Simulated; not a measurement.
## SiC (Moissanite, P6_3mc): from the cell to its phonons

How does SiC (Moissanite, P6_3mc) vibrate, and is this structure a minimum?

Main program and level: unnamed code; DFT PBE, scalar-relativistic, plane waves, PAW.

## Step 1: Starting point

Symmetry: P6_3mc, No. 186, hexagonal system. Conventional cell: a = 3.076 Å, b = 3.076 Å, c = 5.048 Å, α = 90.00°, β = 90.00°, γ = 120.00°. Nearest to Si lie 4 C at 1.87 to 1.94 Å. C has 4 Si at 1.87 to 1.94 Å nearest. Farther neighbours are not listed.

## Step 2: Coarse relaxation

A rough relaxation comes first, because large forces or stress need no tight tolerances yet.

File input.yaml:

```yaml
crystal:
  lattice:
    - [3.076, 0.0, 0.0]
    - [-1.538, 2.663894142, 0.0]
    - [0.0, 0.0, 5.048]
  atoms:
    - { symbol: Si, position: [0.3333333333, 0.6666666667, 0.0] }
    - { symbol: Si, position: [0.6666666667, 0.3333333333, 0.5] }
    - { symbol: C, position: [0.3333333333, 0.6666666667, 0.385] }
    - { symbol: C, position: [0.6666666667, 0.3333333333, 0.885] }
kpoints:
  mp_grid: { grid: [9, 9, 4] }
hamiltonian:
  xc: pbe
scf:
  occupations: { method: gaussian, width: 0.1 }
output:
  forces: true
  stress: true
  eigenvalues: true
relax:
  adjacent_minimum: "off"
  f_tol: 0.05
  max_steps: 80
  cell: { stress_tol: 0.5 }
```

Run with:

```bash
$ dft run input.yaml --threads 4 --pin off --max-ram 7168MiB --backend cpu --events-out ev --progress --plain --runs-dir out
```

Numbers of over 12 decimals in the logs are rounded to 6 here.

The program printed:

```text
The last accepted step is kept in <dir> (removed where the run ends without a failure and the disk answers)
Engine: dft, x86_64-unknown-linux-gnu
Pseudopotentials: kind: paw
Pseudopotential: Si, paw, valence charge 4, recommended cutoff 420 eV (normal), Si.paw
Pseudopotential: C, paw, valence charge 4, recommended cutoff 420 eV (normal), C.paw
Functional definition: PBE
  parameter kappa = 0.804
[...]
cell:  # Å, volume = 42.0046 Å³
    - [3.091435, 0.0, 0.0]
    - [-1.545718, 2.677261, 0]
    - [0.0, 0, 5.075114]
  atoms:
    - { symbol: Si, position: [0.333333, 0.666667, 0.00460702] }
    - { symbol: Si, position: [0.666667, 0.333333, 0.504607] }
    - { symbol: C, position: [0.333333, 0.666667, 0.380393] }
    - { symbol: C, position: [0.666667, 0.333333, 0.880393] }
[key lines of the parts left out:]
SCF converged after 4 iterations
Free energy (F): -1774.309259 eV
Fermi energy:    10.590269 eV
P = ⅓ Tr σ = 0.0369 GPa (0.369 kbar)
```

It took 3.6 s on 4 threads of AMD EPYC 7R43, shared host; peak memory 0.4 GiB; 12 s of CPU time.

The steps of the relaxation:

| step | energy less that of the first step (eV) | largest force component (eV/Å) | pressure (GPa) | volume (Å³) |
| --- | --- | --- | --- | --- |
| 1 | 0.0000 | 0.7511 | 3.69 | 41.36 |
| 2 | -0.0254 | 0.4340 | 1.73 | 41.72 |
| 3 | -0.0384 | 0.1259 | -0.59 | 42.11 |
| 4 | -0.0416 | 0.0028 | -0.01 | 42.00 |
| 5* | -0.0429 | 0.0030 | 0.04 | 42.00 |

Relaxation steps marked * repeat the geometry before them on a plane-wave basis chosen anew for their cell, so energy and pressure can jump there.

Forces are held to the 12 operations that the run works with; a distortion that breaks them can't arise in this run.

| conventional cell, symmetrised | before | after | change |
| --- | --- | --- | --- |
| a (Å) | 3.076 | 3.091 | +0.5 % |
| b (Å) | 3.076 | 3.091 | +0.5 % |
| c (Å) | 5.048 | 5.075 | +0.5 % |
| volume (Å³/atom) | 10.34 | 10.50 | +1.5 % |

The atoms that moved most (Å, as changes of fractional coordinates times the final cell):

```csv
atom,dx,dy,dz,length
Si2,0.000,0.000,0.023,0.023
C3,0.000,0.000,-0.023,0.023
C4,0.000,0.000,-0.023,0.023
Si1,0.000,0.000,0.023,0.023
```

Final coordinates:

```xyz
4
Lattice="3.0914 0.0000 0.0000 -1.5457 2.6773 0.0000 0.0000 0.0000 5.0751" Properties=species:S:1:pos:R:3 pbc="T T T"
Si    0.0000    1.7848    0.0234
Si    1.5457    0.8924    2.5609
C     0.0000    1.7848    1.9305
C     1.5457    0.8924    4.4681
```

A gap read on the k-mesh alone can miss the band edges.

Numbers from this step:

```yaml
pressure: 0.03690 GPa
gap_on_the_k_mesh: 2.304 eV
volume_per_atom: 10.50 Å³
direct_gap_on_mesh: 3.981 eV
```

In this step the volume went from 10.34 to 10.50 Å³/atom.

## Step 3: Relaxation

The cell and atoms are relaxed, since residual forces and stress would shift the frequencies.

File input.yaml:

```yaml
crystal:
  lattice:
    - [3.091435065, 0.0, 0.0]
    - [-1.5457175325, 2.6772613005, 0.0]
    - [0.0, 0.0, 5.0751135184]
  atoms:
    - { symbol: Si, position: [0.3333333333, 0.6666666667, 0.004607023] }
    - { symbol: Si, position: [0.6666666667, 0.3333333333, 0.504607023] }
    - { symbol: C, position: [0.3333333333, 0.6666666667, 0.380392977] }
    - { symbol: C, position: [0.6666666667, 0.3333333333, 0.880392977] }
kpoints:
  mp_grid: { grid: [9, 9, 6] }
hamiltonian:
  xc: pbe
scf:
  occupations: { method: gaussian, width: 0.02 }
output:
  forces: true
  stress: true
  eigenvalues: true
relax:
  adjacent_minimum: "off"
  f_tol: 0.005
  max_steps: 80
  cell: { stress_tol: 0.05 }
```

The program printed:

```text
[...]
Crystal: 4 atoms, lattice volume = 42.005 Å³
Basis set: ecut = 420 eV, 809 PW (Γ), exchange–correlation on 48×48×72 points (8 copies of the dense FFT grid, shifted against one another)
Bands: 12, of which v1, the nominal top of the filled ones, is band 8 counted from 1 (7 counted from 0)
Symmetry: 12 space group operations
[...]
k-points: 48 of 486 (time reversal used)
[...]
--- Relaxed structure (3 steps of the walk, 3 accepted, 1 SCFs on fresh bases) ---
[...]
cell:  # Å, volume = 42.0094 Å³
    - [3.091903, 0.0, 0]
    - [-1.545951, 2.677666, 0]
    - [0, 0, 5.074166]
  atoms:
    - { symbol: Si, position: [0.333333, 0.666667, 0.00457514] }
    - { symbol: Si, position: [0.666667, 0.333333, 0.504575] }
    - { symbol: C, position: [0.333333, 0.666667, 0.380425] }
    - { symbol: C, position: [0.666667, 0.333333, 0.880425] }
[key lines of the parts left out:]
SCF converged after 5 iterations
Free energy (F): -1774.308699 eV
Fermi energy:    10.589563 eV
P = ⅓ Tr σ = 0.0119 GPa (0.119 kbar)
```

Wall time 2.8 s (4 threads); peak memory 0.41 GiB.

Little changed from the start: no atom moved by 0.005 Å and no cell edge by 0.1 %.

Numbers from this step:

```
pressure           : 0.01190 GPa
gap on the k-mesh  : 2.307 eV
direct gap on mesh : 3.978 eV
```

In this step the volume went from 10.50 to 10.50 Å³/atom.

## Step 4: Relaxing to small forces for the phonons

Phonons need a cell at rest on their own settings, so the relaxation is repeated with tight tolerances on forces and stress, using the mesh and the filling of the phonon run that follows.

File input.yaml:

```yaml
crystal:
  lattice:
    - [3.0919026194, 0.0, 0.0]
    - [-1.5459513097, 2.6776662144, 0.0]
    - [0.0, 0.0, 5.0741657903]
  atoms:
    - { symbol: Si, position: [0.3333333333, 0.6666666667, 0.0045751368] }
    - { symbol: Si, position: [0.6666666667, 0.3333333333, 0.5045751368] }
    - { symbol: C, position: [0.3333333333, 0.6666666667, 0.3804248632] }
    - { symbol: C, position: [0.6666666667, 0.3333333333, 0.8804248632] }
kpoints:
  mp_grid: { grid: [9, 9, 6] }
hamiltonian:
  xc: pbe
scf:
  occupations: { method: fixed }
output:
  forces: true
  stress: true
  eigenvalues: true
relax:
  adjacent_minimum: "off"
  f_tol: 0.001
  max_steps: 60
  cell: { stress_tol: 0.01 }
```

The program printed:

```text
[...]
Crystal: 4 atoms, lattice volume = 42.009 Å³
Basis set: ecut = 420 eV, 809 PW (Γ), exchange–correlation on 48×48×72 points (8 copies of the dense FFT grid, shifted against one another)
Bands: 12, of which v1, the nominal top of the filled ones, is band 8 counted from 1 (7 counted from 0)
[... 1 set-up line as in the run before ...]
[...]
k-points: 48 of 486 (time reversal used)
[...]
--- Relaxed structure (2 steps of the walk, 2 accepted, 1 SCFs on fresh bases) ---
[...]
cell:  # Å, volume = 42.0107 Å³
    - [3.091930, 0.0, 0]
    - [-1.545965, 2.677690, 0]
    - [0, 0, 5.074227]
  atoms:
    - { symbol: Si, position: [0.333333, 0.666667, 0.00457683] }
    - { symbol: Si, position: [0.666667, 0.333333, 0.504577] }
    - { symbol: C, position: [0.333333, 0.666667, 0.380423] }
    - { symbol: C, position: [0.666667, 0.333333, 0.880423] }
[key lines of the parts left out:]
SCF converged after 7 iterations
Free energy (F): -1774.308707 eV
Fermi energy:    9.435632 eV
P = ⅓ Tr σ = 0.0057 GPa (0.057 kbar)
```

Run time: 3 s. Hardware: 4 threads; peak memory 0.37 GiB.

Little changed from the start: no atom moved by 0.005 Å and no cell edge by 0.1 %.

This step gave:

| Quantity | Value |
| --- | --- |
| pressure | 0.005727 GPa |

The largest force component left is 0.44 meV/Å and the pressure is 0.006 GPa, within the tolerances set. The cell now holds 10.50 Å³/atom.

## Step 5: Zone-centre response

The zone centre is the only wavevector solved here; it holds the modes that light can see, as far as symmetry allows. The response to a homogeneous field gives the Born charges and the dielectric tensor.

File input.yaml:

```yaml
crystal:
  lattice:
    - [3.0919295682, 0.0, 0.0]
    - [-1.5459647841, 2.6776895528, 0.0]
    - [0.0, 0.0, 5.074226823]
  atoms:
    - { symbol: Si, position: [0.3333333333, 0.6666666667, 0.0045768294] }
    - { symbol: Si, position: [0.6666666667, 0.3333333333, 0.5045768294] }
    - { symbol: C, position: [0.3333333333, 0.6666666667, 0.3804231706] }
    - { symbol: C, position: [0.6666666667, 0.3333333333, 0.8804231706] }
kpoints:
  mp_grid: { grid: [9, 9, 6] }
hamiltonian:
  xc: pbe
scf:
  occupations: { method: fixed }
output:
  eigenvalues: true
phonons:
  method: dfpt
  dielectric: true
  rigid_motions: translations
```

The program printed:

```text
[...]
Crystal: 4 atoms, lattice volume = 42.011 Å³
Basis set: ecut = 420 eV, 809 PW (Γ), exchange–correlation on 48×48×72 points (8 copies of the dense FFT grid, shifted against one another)
Bands: 12, of which v1, the nominal top of the filled ones, is band 8 counted from 1 (7 counted from 0)
[... 1 set-up line as in the run before ...]
k-points: 140 of 486 (irreducible under 2 space group operations, time reversal used)
[...]
SCF iter   1: F=—  HF=-1774.308829 eV  |F-HF|=—  |Δ(HF+E_count)|=         —  Δρ=2.64e-3  dr2=3.16e-3  ethr=1.77e-3  ⟨swp⟩=4.3  Hψ=9695  notcnv=0  defer=276
[...]
SCF iter   7: F=-1774.308707 eV  HF=-1774.308707 eV  |F-HF|=4.55e-12  |Δ(HF+E_count)|=  2.40e-10  Δρ=1.13e-7  dr2=3.92e-12  ethr=1.00e-12  ⟨swp⟩=7.5  Hψ=10334  notcnv=0
SCF 1 converged in 7 iterations: F = -1774.308707 eV  dr2 = 3.92e-12
[...]
NSCF: frozen V_eff on 4 k-points
DFPT response loops at Γ: preconditioner auto → Resta (q_TF=auto, 2.323 Å⁻¹)  ε∞=5.1 (no band partly filled); β = 1.00, the filter's whole step (`scf.mixing.beta` (0.50) is not read by the response loops at its default; to damp them type it under 1.00, their step now; it binds the ground state too); Broyden in place of MSR1
── the response to a field inside a basis, on 10×10×6 k-points: an SCF that follows is theirs, and a resumed run solves both again ──
Bands: 9, of which v1, the nominal top of the filled ones, is band 8 counted from 1 (7 counted from 0)
k-points: 90 of 600 (irreducible under 4 space group operations, time reversal used)
[...]
Eigensolver: Dense (90 Hₖ)
SCF iter   1: F=—  HF=-1774.309512 eV  |F-HF|=—  |Δ(HF+E_count)|=         —  Δρ=2.96e-4  dr2=5.66e-6  ethr=1.00e-1
[...]
SCF iter   4: F=-1774.309522 eV  HF=-1774.309522 eV  |F-HF|=8.66e-10  |Δ(HF+E_count)|=   4.98e-8  Δρ=3.18e-6  dr2=1.43e-9  ethr=1.68e-9
SCF 1 converged in 4 iterations: F = -1774.309522 eV  dr2 = 1.43e-9
[...]
SCF converged after 7 iterations
Free energy (F): -1774.308707 eV
[...]
Internal energy: -1774.308707 eV  (E = F + TS)
E sigma→0 (E₀):  -1774.308707 eV
Fermi energy:    9.435633 eV
[...]
--- Band table (eV; the first three rows and the last of 140) ---
  k-point 0: bands = [... 4 lower, 8.1273, 9.3273, 9.4356, 9.4356, 14.1046, 15.4655, 16.0136, 16.0136]
  k-point 1: bands = [... 4 lower, 8.2024, 8.5917, 9.3333, 9.3333, 14.2301, 16.0110, 16.0624, 16.0624]
  k-point 2: bands = [... 4 lower, 8.4157, 8.4157, 9.0660, 9.0660, 14.6010, 15.9422, 16.2698, 16.2698]
  k-point 139: bands = [... 4 lower, 5.4307, 5.4307, 7.1929, 7.1929, 14.2857, 14.2857, 16.5353, 16.5353]
--- Phonons (Γ-DFPT): 4 representative perturbations + reference, on 140 of 486 k-points (Σ response iterations 12) ---
  k mesh reduced under 2 symmetry operations, with k and −k counted as one. Each operation leaves every solved perturbation unchanged. A smaller set is not considered because the run solves the response to a homogeneous field
  ASR residual: 4.595e-5 → 0.000e0 eV/Å²; symmetrization residual: 3.110e-6 eV/Å²
  ASR residual per site (eV/Å²): 1.10e-5 1.10e-5 4.60e-5 4.60e-5
  Γ frequencies (cm⁻¹): 0.00 0.00 0.00 256.65 256.65 584.47 742.63 742.63 749.50 778.32 778.32 814.78
  ε∞ (high-frequency dielectric tensor):
        6.952624     0.000000     0.000000
        0.000000     6.952624    -0.000000
        0.000000    -0.000000     7.323608
  ε⁰ (static dielectric tensor: ions relaxed, cell fixed):
       10.213439     0.000000     0.000000
        0.000000    10.213439    -0.000000
        0.000000    -0.000000    11.382899
  ε⁰ − ε∞ (ionic part):
        3.260815     0.000000     0.000000
        0.000000     3.260815    -0.000000
        0.000000    -0.000000     4.059291
  softest optical mode at Γ: 256.65 cm⁻¹; the repairs (sum rule, projections) moved no ω² at Γ by more than (1.37 cm⁻¹)²
  Born effective charges Z* (e; rows j = field, columns β = displacement):
    site 0:
         2.66349   -0.00000    0.00000
        -0.00000    2.66349    0.00000
         0.00000    0.00000    2.86170
    site 1:
         2.66349    0.00000    0.00000
         0.00000    2.66349   -0.00000
         0.00000   -0.00000    2.86170
    site 2:
        -2.66349   -0.00000   -0.00000
        -0.00000   -2.66349    0.00000
        -0.00000   -0.00000   -2.86170
    site 3:
        -2.66349    0.00000   -0.00000
         0.00000   -2.66349   -0.00000
        -0.00000    0.00000   -2.86170
  Z* charge neutrality: 2.929e-3 e pre-enforcement
  solved inside a basis spanned on kpoints, on 10×10×6 k-points, its susceptibility summed on 16×16×10: ε∞ is read to err by 2.5e-2, Z* by 1.4e-2 e (field_mesh: kpoints solves on kpoints); Z* is corrected for what the basis lacks
  optical modes at Γ without the LO–TO term, one row a degenerate level:
      ω (cm⁻¹)  modes    IR ((D/Å)²/amu)
        256.65      2             0.0000
        584.47      1             0.0000
        742.63      2             0.0000
        749.50      1            44.9148
        778.32      2            77.8163
        814.78      1             0.0000
  optical modes at Γ + LO–TO along q̂ = [1.0000, 0.0000, 0.0000]:
      ω (cm⁻¹)  modes    IR ((D/Å)²/amu)
        256.65      2             0.0000
        584.47      1             0.0000
        742.63      2             0.0000
        749.50      1            44.9148
        778.32      1            38.9081
        814.78      1             0.0000
        943.34      1            38.9081
  optical modes at Γ + LO–TO along q̂ = [0.0000, 1.0000, 0.0000]:
      ω (cm⁻¹)  modes    IR ((D/Å)²/amu)
        256.65      2             0.0000
        584.47      1             0.0000
        742.63      2             0.0000
        749.50      1            44.9148
        778.32      1            38.9081
        814.78      1             0.0000
        943.34      1            38.9081
  optical modes at Γ + LO–TO along q̂ = [0.0000, 0.0000, 1.0000]:
      ω (cm⁻¹)  modes    IR ((D/Å)²/amu)
        256.65      2             0.0000
        584.47      1             0.0000
        742.63      2             0.0000
        778.32      2            77.8163
        814.78      1             0.0000
        934.40      1            44.9148
```

The job ended after 31 s (4 threads; peak memory 0.67 GiB).

The column dr2 measures how far the density is from self-consistency, as an energy; F and HF (Harris–Foulkes) agree once it is small.

This step gave:

| Property | Result |
| --- | --- |
| sum-rule residual before enforcement | 4.60e-5 eV/Å² |
| miss of the charge sum rule | 0.002929 e |
| estimated error of the dielectric tensor | 0.02527 |
| estimated error of the Born charges | 0.01425 e |
| point group | 6mm |
| highest optical mode at the zone centre (no LO-TO term) | 814.8 cm⁻¹ |
| lowest optical zone-centre mode | 256.6 cm⁻¹ |
| mean high-frequency dielectric constant | 7.076 |
| largest Born charge (third of the trace) | 2.730 e |
| mean static dielectric constant | 10.60 |
| top of the zone-centre spectrum with the field | 943.3 cm⁻¹ |

Without the LO-TO term. Patterns of degenerate modes are one choice out of their space. The modes at Γ (shares of kinetic energy by element, %):

```
mode  frequency (cm⁻¹)  symmetry  Si %  C %
   1               0.0  acoustic    70   30
   2               0.0  acoustic    70   30
   3               0.0  acoustic    70   30
   4             256.6        E2    74   26
   5             256.6        E2    74   26
   6             584.5        B1   100    0
   7             742.6        E2    26   74
   8             742.6        E2    26   74
   9             749.5        A1    30   70
  10             778.3        E1    30   70
  11             778.3        E1    30   70
  12             814.8        B1     0  100
```

Displacements in mode 4 (256.6 cm⁻¹), the largest set to 1:
```
Si1  1.00  0.00  0.00
Si2 -1.00  0.00  0.00
C3  -0.91  0.00  0.00
C4   0.91  0.00  0.00
```

Displacements in mode 10 (778.3 cm⁻¹), the largest set to 1:
```
Si1 -0.43  0.00  0.00
Si2 -0.43  0.00  0.00
C3   1.00 -0.01  0.00
C4   1.00 -0.01  0.00
```

Optical modes at the zone centre, without and with the macroscopic field of the longitudinal modes; each column is sorted by frequency, so a row need not hold one and the same mode. Modes with and without the field, by row:

| rank among optical modes | no field (cm⁻¹) | q along (1, 0, 0) (cm⁻¹) | q along (0, 0, 1) (cm⁻¹) |
| --- | --- | --- | --- |
| 1 | 256.6 | 256.6 | 256.6 |
| 2 | 256.6 | 256.6 | 256.6 |
| 3 | 584.5 | 584.5 | 584.5 |
| 4 | 742.6 | 742.6 | 742.6 |
| 5 | 742.6 | 742.6 | 742.6 |
| 6 | 749.5 | 749.5 | 778.3 |
| 7 | 778.3 | 778.3 | 778.3 |
| 8 | 778.3 | 814.8 | 814.8 |
| 9 | 814.8 | 943.3 | 934.4 |

Born charge (rows field, columns displacement) (e), principal values of the symmetric part by kind of site:

```
atom  atoms with these values    low  middle   high   mean
 Si1                        2   2.66    2.66   2.86   2.73
  C3                        2  -2.86   -2.66  -2.66  -2.73
```

In full for Si1:

```
2.66 0.00 0.00
0.00 2.66 0.00
0.00 0.00 2.86
```

High-frequency dielectric tensor:

```
6.95 0.00 0.00
0.00 6.95 0.00
0.00 0.00 7.32
```

Static dielectric tensor (ions relaxed, fixed cell):

```
10.21  0.00  0.00
 0.00 10.21  0.00
 0.00  0.00 11.38
```

Transverse modes. Infrared lines, with heights relative to the strongest:

```
position (cm⁻¹)  label  relative intensity
            257     E2                 0.0
            584     B1                 0.0
            743     E2                 0.0
            750     A1                  58
            778     E1                 100
            815     B1                 0.0
```

Before it was imposed, the acoustic sum rule was missed by 4.6e-5 eV/Å² and the charge sum rule by 0.0029 e. Small misses are needed for a sound result but don't prove that mesh and cutoff are converged. The lowest optical mode is real, 257 cm⁻¹.

## Step 6: Outcome

| Property | Result |
| --- | --- |
| space group after relaxation (within 0.01 Å) | P6_3mc |
| volume per atom | 10.5 Å³ |
| gap on the k-mesh | 2.31 eV |
| highest optical mode at the zone centre (no LO-TO term) | 815 cm⁻¹ |
| top of the zone-centre spectrum with the field | 943 cm⁻¹ |
| lowest optical zone-centre mode | 257 cm⁻¹ |
| mean high-frequency dielectric constant | 7.08 |
| mean static dielectric constant | 10.6 |
| largest Born charge (third of the trace) | 2.73 e |
| imaginary modes at Γ (the only wavevector solved) | none |

**Reading.** The structure is stable against zone-centre distortions, since no mode there is imaginary; other wavevectors were not solved, so zone-boundary instabilities are untested. Without the field, the optical modes at Γ span 257 to 815 cm⁻¹. No dispersion was computed. The highest mode in this list at Γ, 814.8 cm⁻¹, is mostly motion of C (100 % of the kinetic energy). With the macroscopic field of the longitudinal modes the top of the zone-centre spectrum lies at 943 cm⁻¹, against 815 cm⁻¹ without it. Lattice motion raises the mean dielectric constant from 7.076 to 10.60. The strongest infrared line is at 778 cm⁻¹. These are harmonic frequencies at zero temperature: anharmonic shifts, linewidths and thermal expansion are left out.

[Logs are printed without paths, hosts, clocks, repeated set-up lines and the standing remarks that a program may print on its own settings, such as how far it seeks lower states.]

[Hosts, paths, dates, database ids (printed as entryN), source tags and the programs' standing remarks are cut or masked in the printed files.]
